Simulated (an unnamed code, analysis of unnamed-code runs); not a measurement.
**Y4S3N2 (C2/m), nudged elastic band: H transfer from N to N (q = +1)**

Aim: the barrier of one jump in Y4S3N2 (C2/m) at charge +1: H transfer from N to N. The model is a cell of 108 host atoms with 1 H put in; H is the atom that moves.

Calculated with the unnamed code; plane-wave PAW DFT, PBEsol; nudged elastic band between two relaxed defect structures at fixed charge in a uniform background.

Report form: the programs' logs are mostly left out.

### 1. The starting structure

The cell holds 109 atoms: 48 Y, 36 S, 24 N and 1 H. Its edges and angles: a = 11.374 Å, b = 13.329 Å, c = 15.760 Å, α = 83.9°, β = 76.1°, γ = 73.5°. It derives from Y4S3N2 (space group C2/m). Nearest the centre at fractional (0.667, 0.500, 0.500): S104 at 0.00 Å, H109 at 1.35 Å, Y49 at 2.77 Å, Y57 at 2.77 Å, Y85 at 2.77 Å, Y93 at 2.77 Å, Y64 at 2.84 Å, Y74 at 2.84 Å. The cell carries charge +1.

The cell's shortest repeat is 11.4 Å.

### 2. Relaxation of the start point, charge +1

A barrier is counted from a minimum, so both ends are relaxed first. Small random displacements break the symmetry of the ideal sites, so that the defect can distort if it gains by it. The charge of +1 is set by the electron count, and a uniform background keeps the cell neutral.

qp1_c108k1s.start/input.yaml reads:

```yaml
crystal:
  lattice:
    - [0.0, -11.37446657, 0.0]
    - [-12.77813411, -3.79148886, 0.02476517]
    - [-0.65688509, -3.79148886, -15.28259504]
  atoms:
    - { symbol: "Y", position: [0.25320871, 0.06483267, 0.1755412] }
    - { symbol: "Y", position: [0.08012462, 0.43516733, 0.3244588] }
    - { symbol: "Y", position: [0.14521115, 0.13623343, 0.42813311] }
    - { symbol: "Y", position: [0.18812218, 0.36376657, 0.07186689] }
    - { symbol: S, position: [0.0, 0.0, 0.0] }
    - { symbol: S, position: [0.05808532, 0.21787449, 0.10786956] }
    - { symbol: S, position: [0.27524802, 0.28212551, 0.39213044] }
    - { symbol: "N", position: [0.21463839, 0.03640595, 0.31967887] }
    - { symbol: "N", position: [0.11869494, 0.46359405, 0.18032113] }
    - { symbol: "Y", position: [0.25320871, 0.06483267, 0.6755412] }
    - { symbol: "Y", position: [0.08012462, 0.43516733, 0.8244588] }
    - { symbol: "Y", position: [0.14521115, 0.13623343, 0.92813311] }
    - { symbol: "Y", position: [0.18812218, 0.36376657, 0.57186689] }
    - { symbol: S, position: [0.0, 0.0, 0.5] }
    - { symbol: S, position: [0.05808532, 0.21787449, 0.60786956] }
    - { symbol: S, position: [0.27524802, 0.28212551, 0.89213044] }
    - { symbol: "N", position: [0.21463839, 0.03640595, 0.81967887] }
    - { symbol: "N", position: [0.11869494, 0.46359405, 0.68032113] }
    - { symbol: "Y", position: [0.25320871, 0.56483267, 0.1755412] }
    - { symbol: "Y", position: [0.08012462, 0.93516733, 0.3244588] }
    - { symbol: "Y", position: [0.14521115, 0.63623343, 0.42813311] }
    - { symbol: "Y", position: [0.18812218, 0.86376657, 0.07186689] }
    - { symbol: S, position: [0.0, 0.5, 0.0] }
    - { symbol: S, position: [0.05808532, 0.71787449, 0.10786956] }
    - { symbol: S, position: [0.27524802, 0.78212551, 0.39213044] }
    - { symbol: "N", position: [0.21463839, 0.53640595, 0.31967887] }
    - { symbol: "N", position: [0.11869494, 0.96359405, 0.18032113] }
    - { symbol: "Y", position: [0.25320871, 0.56483267, 0.6755412] }
    - { symbol: "Y", position: [0.08012462, 0.93516733, 0.8244588] }
    - { symbol: "Y", position: [0.14521115, 0.63623343, 0.92813311] }
    - { symbol: "Y", position: [0.18812218, 0.86376657, 0.57186689] }
    - { symbol: S, position: [0.0, 0.5, 0.5] }
    - { symbol: S, position: [0.05808532, 0.71787449, 0.60786956] }
    - { symbol: S, position: [0.27524802, 0.78212551, 0.89213044] }
    - { symbol: "N", position: [0.21463839, 0.53640595, 0.81967887] }
    - { symbol: "N", position: [0.11869494, 0.96359405, 0.68032113] }
    - { symbol: "Y", position: [0.58654204, 0.06483267, 0.1755412] }
    - { symbol: "Y", position: [0.41345796, 0.43516733, 0.3244588] }
    - { symbol: "Y", position: [0.47854449, 0.13623343, 0.42813311] }
    - { symbol: "Y", position: [0.52145551, 0.36376657, 0.07186689] }
    - { symbol: S, position: [0.33333333, 0.0, 0.0] }
    - { symbol: S, position: [0.39141865, 0.21787449, 0.10786956] }
    - { symbol: S, position: [0.60858135, 0.28212551, 0.39213044] }
    - { symbol: "N", position: [0.54797173, 0.03640595, 0.31967887] }
    - { symbol: "N", position: [0.45202827, 0.46359405, 0.18032113] }
    - { symbol: "Y", position: [0.58654204, 0.06483267, 0.6755412] }
    - { symbol: "Y", position: [0.41345796, 0.43516733, 0.8244588] }
    - { symbol: "Y", position: [0.47854449, 0.13623343, 0.92813311] }
    - { symbol: "Y", position: [0.52145551, 0.36376657, 0.57186689] }
    - { symbol: S, position: [0.33333333, 0.0, 0.5] }
    - { symbol: S, position: [0.39141865, 0.21787449, 0.60786956] }
    - { symbol: S, position: [0.60858135, 0.28212551, 0.89213044] }
    - { symbol: "N", position: [0.54797173, 0.03640595, 0.81967887] }
    - { symbol: "N", position: [0.45202827, 0.46359405, 0.68032113] }
    - { symbol: "Y", position: [0.58654204, 0.56483267, 0.1755412] }
    - { symbol: "Y", position: [0.41345796, 0.93516733, 0.3244588] }
    - { symbol: "Y", position: [0.47854449, 0.63623343, 0.42813311] }
    - { symbol: "Y", position: [0.52145551, 0.86376657, 0.07186689] }
    - { symbol: S, position: [0.33333333, 0.5, 0.0] }
    - { symbol: S, position: [0.39141865, 0.71787449, 0.10786956] }
    - { symbol: S, position: [0.60858135, 0.78212551, 0.39213044] }
    - { symbol: "N", position: [0.54797173, 0.53640595, 0.31967887] }
    - { symbol: "N", position: [0.45202827, 0.96359405, 0.18032113] }
    - { symbol: "Y", position: [0.58654204, 0.56483267, 0.6755412] }
    - { symbol: "Y", position: [0.41345796, 0.93516733, 0.8244588] }
    - { symbol: "Y", position: [0.47854449, 0.63623343, 0.92813311] }
    - { symbol: "Y", position: [0.52145551, 0.86376657, 0.57186689] }
    - { symbol: S, position: [0.33333333, 0.5, 0.5] }
    - { symbol: S, position: [0.39141865, 0.71787449, 0.60786956] }
    - { symbol: S, position: [0.60858135, 0.78212551, 0.89213044] }
    - { symbol: "N", position: [0.54797173, 0.53640595, 0.81967887] }
    - { symbol: "N", position: [0.45202827, 0.96359405, 0.68032113] }
    - { symbol: "Y", position: [0.91987538, 0.06483267, 0.1755412] }
    - { symbol: "Y", position: [0.74679129, 0.43516733, 0.3244588] }
    - { symbol: "Y", position: [0.81187782, 0.13623343, 0.42813311] }
    - { symbol: "Y", position: [0.85478885, 0.36376657, 0.07186689] }
    - { symbol: S, position: [0.66666667, 0.0, 0.0] }
    - { symbol: S, position: [0.72475198, 0.21787449, 0.10786956] }
    - { symbol: S, position: [0.94191468, 0.28212551, 0.39213044] }
    - { symbol: "N", position: [0.88130506, 0.03640595, 0.31967887] }
    - { symbol: "N", position: [0.78536161, 0.46359405, 0.18032113] }
    - { symbol: "Y", position: [0.91987538, 0.06483267, 0.6755412] }
    - { symbol: "Y", position: [0.74679129, 0.43516733, 0.8244588] }
    - { symbol: "Y", position: [0.81187782, 0.13623343, 0.92813311] }
    - { symbol: "Y", position: [0.85478885, 0.36376657, 0.57186689] }
    - { symbol: S, position: [0.66666667, 0.0, 0.5] }
    - { symbol: S, position: [0.72475198, 0.21787449, 0.60786956] }
    - { symbol: S, position: [0.94191468, 0.28212551, 0.89213044] }
    - { symbol: "N", position: [0.88130506, 0.03640595, 0.81967887] }
    - { symbol: "N", position: [0.78536161, 0.46359405, 0.68032113] }
    - { symbol: "Y", position: [0.91987538, 0.56483267, 0.1755412] }
    - { symbol: "Y", position: [0.74679129, 0.93516733, 0.3244588] }
    - { symbol: "Y", position: [0.81187782, 0.63623343, 0.42813311] }
    - { symbol: "Y", position: [0.85478885, 0.86376657, 0.07186689] }
    - { symbol: S, position: [0.66666667, 0.5, 0.0] }
    - { symbol: S, position: [0.72475198, 0.71787449, 0.10786956] }
    - { symbol: S, position: [0.94191468, 0.78212551, 0.39213044] }
    - { symbol: "N", position: [0.88130506, 0.53640595, 0.31967887] }
    - { symbol: "N", position: [0.78536161, 0.96359405, 0.18032113] }
    - { symbol: "Y", position: [0.91987538, 0.56483267, 0.6755412] }
    - { symbol: "Y", position: [0.74679129, 0.93516733, 0.8244588] }
    - { symbol: "Y", position: [0.81187782, 0.63623343, 0.92813311] }
    - { symbol: "Y", position: [0.85478885, 0.86376657, 0.57186689] }
    - { symbol: S, position: [0.66666667, 0.5, 0.5] }
    - { symbol: S, position: [0.72475198, 0.71787449, 0.60786956] }
    - { symbol: S, position: [0.94191468, 0.78212551, 0.89213044] }
    - { symbol: "N", position: [0.88130506, 0.53640595, 0.81967887] }
    - { symbol: "N", position: [0.78536161, 0.96359405, 0.68032113] }
    - { symbol: H, position: [0.71423, 0.484996, 0.57218] }
total_charge: 1
basis:
  ecutwfc: 420
  xc_grid: 2
hamiltonian:
  xc: pbesol
kpoints:
  mp_grid: { grid: [1, 1, 1], shift: [0.25, 0.25, 0.25] }
scf:
  occupations: { method: fixed }
  max_iter: 120
output:
  forces: true
relax:
  f_tol: 0.02
  max_steps: 70
  random_displacement: { amplitude: 0.03, seed: 9430 }
```

The run is started by

```console
$ dft run input.yaml --threads 32 --pin off --max-ram 84787MiB --backend cuda --events-out ev --progress --plain --runs-dir out --max-vram 78GiB
```

Wall time 15 s (1 × NVIDIA GB200 with 32 threads of Arm Neoverse V2, shared host); peak memory 1.6 GiB.

Step by step:

| step | energy less that of the first step (eV) | largest force component (eV/Å) |
| --- | --- | --- |
| 1 | 0.0000 | 2.8219 |
| 3 | -1.4623 | 0.8026 |
| 5 | -2.0505 | 2.0847 |
| 7 | -2.7987 | 4.0233 |
| 9 | -3.2301 | 0.3537 |
| 11 | -3.0601 | 0.5180 |
| 13 | -3.2585 | 0.0388 |
| 14 | -3.2588 | 0.0124 |

Relaxation step 11 was tried and not accepted.

The atoms that moved most (Å, from the sites as typed, ahead of the random displacement, the mean shift of all atoms taken out):

| atom | dx | dy | dz | length |
| --- | --- | --- | --- | --- |
| H109 | -0.490 | -1.126 | -0.747 | 1.437 |
| Y85 | 0.129 | 0.012 | 0.131 | 0.184 |
| Y64 | -0.064 | 0.152 | -0.037 | 0.169 |
| Y100 | -0.064 | -0.131 | -0.037 | 0.150 |
| N90 | -0.041 | 0.011 | 0.084 | 0.094 |
| Y47 | 0.022 | 0.026 | -0.025 | 0.042 |
| Y75 | 0.023 | 0.021 | 0.018 | 0.036 |
| S95 | 0.016 | 0.011 | 0.029 | 0.035 |

Neighbours of H109 at the end:

| atom | distance (Å) |
| --- | --- |
| N90 | 1.049 |
| Y64 | 2.311 |
| Y100 | 2.312 |
| Y85 | 2.340 |
| S105 | 2.493 |
| S104 | 2.652 |
| S32 | 2.653 |
| Y83 | 3.235 |
| Y93 | 3.267 |

Among the atoms that came to bonding distance: N90–H109 1.05 Å (from 2.02).

This step gave:

```
free energy                                                                                       : -223347.6239 eV
r.m.s. move of the farther half of the atoms                                                      : 0.01063 Å
largest move from the ideal geometry of this structure, a common shift of the far atoms taken out : 1.453 Å
```

The relaxation gained 3.259 eV and ended with a largest force component of 0.012 eV/Å.

### 3. Relaxation of the end point, charge +1

The end point is relaxed in the same cell and settings, so that the two energies compare. Atoms more than 3.2 Å from the middle of the hop start where the first relaxation left them, the nearer ones on or close to their ideal places, with small random displacements.

qp1_c108k1s.end/input.yaml reads:

```yaml
crystal:
  lattice:
    - [0.0, -11.37446657, 0.0]
    - [-12.77813411, -3.79148886, 0.02476517]
    - [-0.65688509, -3.79148886, -15.28259504]
  atoms:
    - { symbol: "Y", position: [0.25340664, 0.06479908, 0.17505891] }
    - { symbol: "Y", position: [0.08057186, 0.43569568, 0.3243091] }
    - { symbol: "Y", position: [0.14689529, 0.13511001, 0.42755958] }
    - { symbol: "Y", position: [0.18792657, 0.36350948, 0.07244223] }
    - { symbol: S, position: [-2.919e-05, -0.00012763, -0.00029515] }
    - { symbol: S, position: [0.05780239, 0.2178682, 0.10793509] }
    - { symbol: S, position: [0.27437815, 0.28293149, 0.39342414] }
    - { symbol: "N", position: [0.2148302, 0.03636421, 0.31936425] }
    - { symbol: "N", position: [0.11870892, 0.46380126, 0.18058246] }
    - { symbol: "Y", position: [0.25357282, 0.06486114, 0.6760742] }
    - { symbol: "Y", position: [0.0812507, 0.43389075, 0.82662037] }
    - { symbol: "Y", position: [0.14486571, 0.1360474, 0.92825447] }
    - { symbol: "Y", position: [0.18836316, 0.36441961, 0.57227002] }
    - { symbol: S, position: [-0.000544, 0.00061019, 0.49986597] }
    - { symbol: S, position: [0.05703023, 0.21875527, 0.60894768] }
    - { symbol: S, position: [0.27538244, 0.28182477, 0.89230573] }
    - { symbol: "N", position: [0.21471628, 0.03628098, 0.81983447] }
    - { symbol: "N", position: [0.11936116, 0.46428016, 0.68168699] }
    - { symbol: "Y", position: [0.25318955, 0.5651807, 0.17559026] }
    - { symbol: "Y", position: [0.08040028, 0.93497021, 0.32386552] }
    - { symbol: "Y", position: [0.14538866, 0.63676289, 0.42791391] }
    - { symbol: "Y", position: [0.18799199, 0.86386864, 0.07164488] }
    - { symbol: S, position: [-0.00021906, 0.49989211, 0.00030223] }
    - { symbol: S, position: [0.05799398, 0.71777011, 0.10781459] }
    - { symbol: S, position: [0.27528218, 0.78237662, 0.39222798] }
    - { symbol: "N", position: [0.21446147, 0.53662814, 0.31999381] }
    - { symbol: "N", position: [0.11878418, 0.96357919, 0.18003154] }
    - { symbol: "Y", position: [0.25231422, 0.56581763, 0.67705633] }
    - { symbol: "Y", position: [0.08020512, 0.93507958, 0.82449277] }
    - { symbol: "Y", position: [0.14481774, 0.6366325, 0.92917082] }
    - { symbol: "Y", position: [0.18751674, 0.86592811, 0.57125387] }
    - { symbol: S, position: [-0.00153253, 0.50066797, 0.50172207] }
    - { symbol: S, position: [0.05865082, 0.71939607, 0.60866146] }
    - { symbol: S, position: [0.27578406, 0.78167127, 0.89136976] }
    - { symbol: "N", position: [0.21438933, 0.53590907, 0.82086828] }
    - { symbol: "N", position: [0.11854053, 0.96441991, 0.68023776] }
    - { symbol: "Y", position: [0.58654457, 0.06502154, 0.17521376] }
    - { symbol: "Y", position: [0.41345168, 0.43529536, 0.32451022] }
    - { symbol: "Y", position: [0.47869161, 0.13663914, 0.42780979] }
    - { symbol: "Y", position: [0.52128843, 0.36349999, 0.07210461] }
    - { symbol: S, position: [0.33334946, 0.00010901, -0.00018723] }
    - { symbol: S, position: [0.39141532, 0.21784577, 0.10778623] }
    - { symbol: S, position: [0.60824481, 0.28302283, 0.39351502] }
    - { symbol: "N", position: [0.54792439, 0.0367518, 0.31957714] }
    - { symbol: "N", position: [0.45214056, 0.46368299, 0.18040226] }
    - { symbol: "Y", position: [0.5859753, 0.06468488, 0.67606763] }
    - { symbol: "Y", position: [0.41179112, 0.43391301, 0.82663269] }
    - { symbol: "Y", position: [0.47913303, 0.13608909, 0.92825174] }
    - { symbol: "Y", position: [0.52145551, 0.36376657, 0.57186689] }
    - { symbol: S, position: [0.33361779, 0.00055551, 0.50005873] }
    - { symbol: S, position: [0.39089828, 0.21854706, 0.60861139] }
    - { symbol: S, position: [0.60953449, 0.28299355, 0.89096837] }
    - { symbol: "N", position: [0.54794042, 0.03627036, 0.81984326] }
    - { symbol: "N", position: [0.44996316, 0.46427832, 0.68171659] }
    - { symbol: "Y", position: [0.58631908, 0.56497335, 0.17540802] }
    - { symbol: "Y", position: [0.4139921, 0.93508474, 0.32395541] }
    - { symbol: "Y", position: [0.47854449, 0.63623343, 0.42813311] }
    - { symbol: "Y", position: [0.52138054, 0.86393768, 0.0716701] }
    - { symbol: S, position: [0.33335354, 0.49996438, 0.0003093] }
    - { symbol: S, position: [0.39158722, 0.71767656, 0.10738962] }
    - { symbol: S, position: [0.60832426, 0.78245879, 0.39229065] }
    - { symbol: "N", position: [0.54791758, 0.53674516, 0.31977418] }
    - { symbol: "N", position: [0.45217579, 0.96361305, 0.18010433] }
    - { symbol: "Y", position: [0.58654204, 0.56483267, 0.6755412] }
    - { symbol: "Y", position: [0.41346479, 0.93500938, 0.82486464] }
    - { symbol: "Y", position: [0.47765587, 0.63696291, 0.92927342] }
    - { symbol: "Y", position: [0.52163448, 0.8643424, 0.57168987] }
    - { symbol: S, position: [0.33287651, 0.50076592, 0.50079895] }
    - { symbol: S, position: [0.38908344, 0.71933774, 0.60862983] }
    - { symbol: S, position: [0.60896875, 0.78156757, 0.89178825] }
    - { symbol: "N", position: [0.54770126, 0.5365415, 0.81978053] }
    - { symbol: "N", position: [0.45220171, 0.96344342, 0.68038567] }
    - { symbol: "Y", position: [0.91989701, 0.06477017, 0.17499905] }
    - { symbol: "Y", position: [0.74679129, 0.43516733, 0.3244588] }
    - { symbol: "Y", position: [0.81150944, 0.13505782, 0.42748373] }
    - { symbol: "Y", position: [0.85468396, 0.36343464, 0.07199542] }
    - { symbol: S, position: [0.66682011, 2.033e-05, -0.00019043] }
    - { symbol: S, position: [0.72474619, 0.21777608, 0.10756483] }
    - { symbol: S, position: [0.94192954, 0.28195557, 0.39249415] }
    - { symbol: "N", position: [0.88129525, 0.03634427, 0.31927656] }
    - { symbol: "N", position: [0.78495453, 0.46362061, 0.18026808] }
    - { symbol: "Y", position: [0.91953661, 0.06441604, 0.67612206] }
    - { symbol: "Y", position: [0.74585782, 0.43819362, 0.82423643] }
    - { symbol: "Y", position: [0.8119485, 0.13633058, 0.92796309] }
    - { symbol: "Y", position: [0.85478885, 0.36376657, 0.57186689] }
    - { symbol: S, position: [0.66642138, 0.00030413, 0.50004662] }
    - { symbol: S, position: [0.72429453, 0.2186743, 0.60890939] }
    - { symbol: S, position: [0.94138627, 0.28293732, 0.8909528] }
    - { symbol: "N", position: [0.88124832, 0.03611013, 0.81976757] }
    - { symbol: "N", position: [0.78559835, 0.46763357, 0.67536812] }
    - { symbol: "Y", position: [0.91974896, 0.56493049, 0.17556439] }
    - { symbol: "Y", position: [0.7467088, 0.93503834, 0.32391868] }
    - { symbol: "Y", position: [0.81187782, 0.63623343, 0.42813311] }
    - { symbol: "Y", position: [0.854651, 0.86380461, 0.0717011] }
    - { symbol: S, position: [0.66728197, 0.49936406, -0.00139553] }
    - { symbol: S, position: [0.72479055, 0.71754832, 0.10740696] }
    - { symbol: S, position: [0.9420843, 0.78241287, 0.39223951] }
    - { symbol: "N", position: [0.88123653, 0.53610963, 0.31982942] }
    - { symbol: "N", position: [0.78531297, 0.96353444, 0.18006635] }
    - { symbol: "Y", position: [0.92946714, 0.57023304, 0.67849283] }
    - { symbol: "Y", position: [0.74668995, 0.93494646, 0.82466064] }
    - { symbol: "Y", position: [0.81170701, 0.63694646, 0.92928169] }
    - { symbol: "Y", position: [0.85406443, 0.86447041, 0.57159839] }
    - { symbol: S, position: [0.66666667, 0.5, 0.5] }
    - { symbol: S, position: [0.72501737, 0.71641814, 0.60818741] }
    - { symbol: S, position: [0.94236763, 0.78164752, 0.89134748] }
    - { symbol: "N", position: [0.88137288, 0.53650974, 0.81977737] }
    - { symbol: "N", position: [0.78507512, 0.96361201, 0.68025483] }
    - { symbol: H, position: [0.619103, 0.515004, 0.42782] }
total_charge: 1
basis:
  ecutwfc: 420
  xc_grid: 2
hamiltonian:
  xc: pbesol
kpoints:
  mp_grid: { grid: [1, 1, 1], shift: [0.25, 0.25, 0.25] }
scf:
  occupations: { method: fixed }
  max_iter: 120
output:
  forces: true
relax:
  f_tol: 0.02
  max_steps: 70
  random_displacement: { amplitude: 0.01, seed: 9430 }
```

It took 13 s on 1 × NVIDIA GB200 with 32 threads; peak memory 1.5 GiB; 52 s of CPU time.

Step by step:

| step | energy less that of the first step (eV) | largest force component (eV/Å) |
| --- | --- | --- |
| 1 | 0.0000 | 2.5013 |
| 3 | -1.0716 | 0.7400 |
| 5 | -1.5826 | 1.9089 |
| 7 | -2.5545 | 1.5132 |
| 9 | -2.8619 | 0.2948 |
| 11 | -2.8930 | 0.0443 |
| 13 | -2.8939 | 0.0080 |

The atoms that moved most (Å, from the sites as typed, ahead of the random displacement):

| atom | dx | dy | dz | length |
| --- | --- | --- | --- | --- |
| H109 | 0.487 | 1.125 | 0.745 | 1.434 |
| Y57 | -0.131 | -0.013 | -0.133 | 0.187 |
| Y74 | 0.061 | -0.154 | 0.036 | 0.169 |
| Y38 | 0.063 | 0.130 | 0.037 | 0.149 |
| Y100 | 0.062 | 0.130 | 0.036 | 0.149 |
| N90 | 0.042 | -0.011 | -0.084 | 0.095 |
| N62 | 0.043 | -0.011 | -0.083 | 0.094 |
| S95 | -0.029 | -0.013 | -0.052 | 0.061 |

Neighbours of H109 at the end:

| atom | distance (Å) |
| --- | --- |
| N62 | 1.050 |
| Y74 | 2.311 |
| Y38 | 2.312 |
| Y57 | 2.339 |
| S43 | 2.493 |
| S104 | 2.652 |
| S68 | 2.654 |
| Y55 | 3.236 |
| Y49 | 3.267 |

Among the atoms that came to bonding distance: N62–H109 1.05 Å (from 2.02).

Read from the output:

```yaml
free_energy: -223347.6240 eV
r_m_s_move_of_the_farther_half_of_the_atoms: 0.01091 Å
largest_move_from_the_ideal_geometry_of_this_structure_a_common_shift_of_the_far_atoms_taken_out: 1.453 Å
```

The relaxation gained 2.894 eV and ended with a largest force component of 0.0080 eV/Å. The end lies within 1 meV of the start.

(Part 1 of 3 ends here.)

[Logs are printed without paths, hosts, clocks, repeated set-up lines and the standing remarks that a program may print on its own settings, such as how far it seeks lower states.]

[Hosts, paths, dates, database ids (printed as entryN), source tags and the programs' standing remarks are cut or masked in the printed files.]
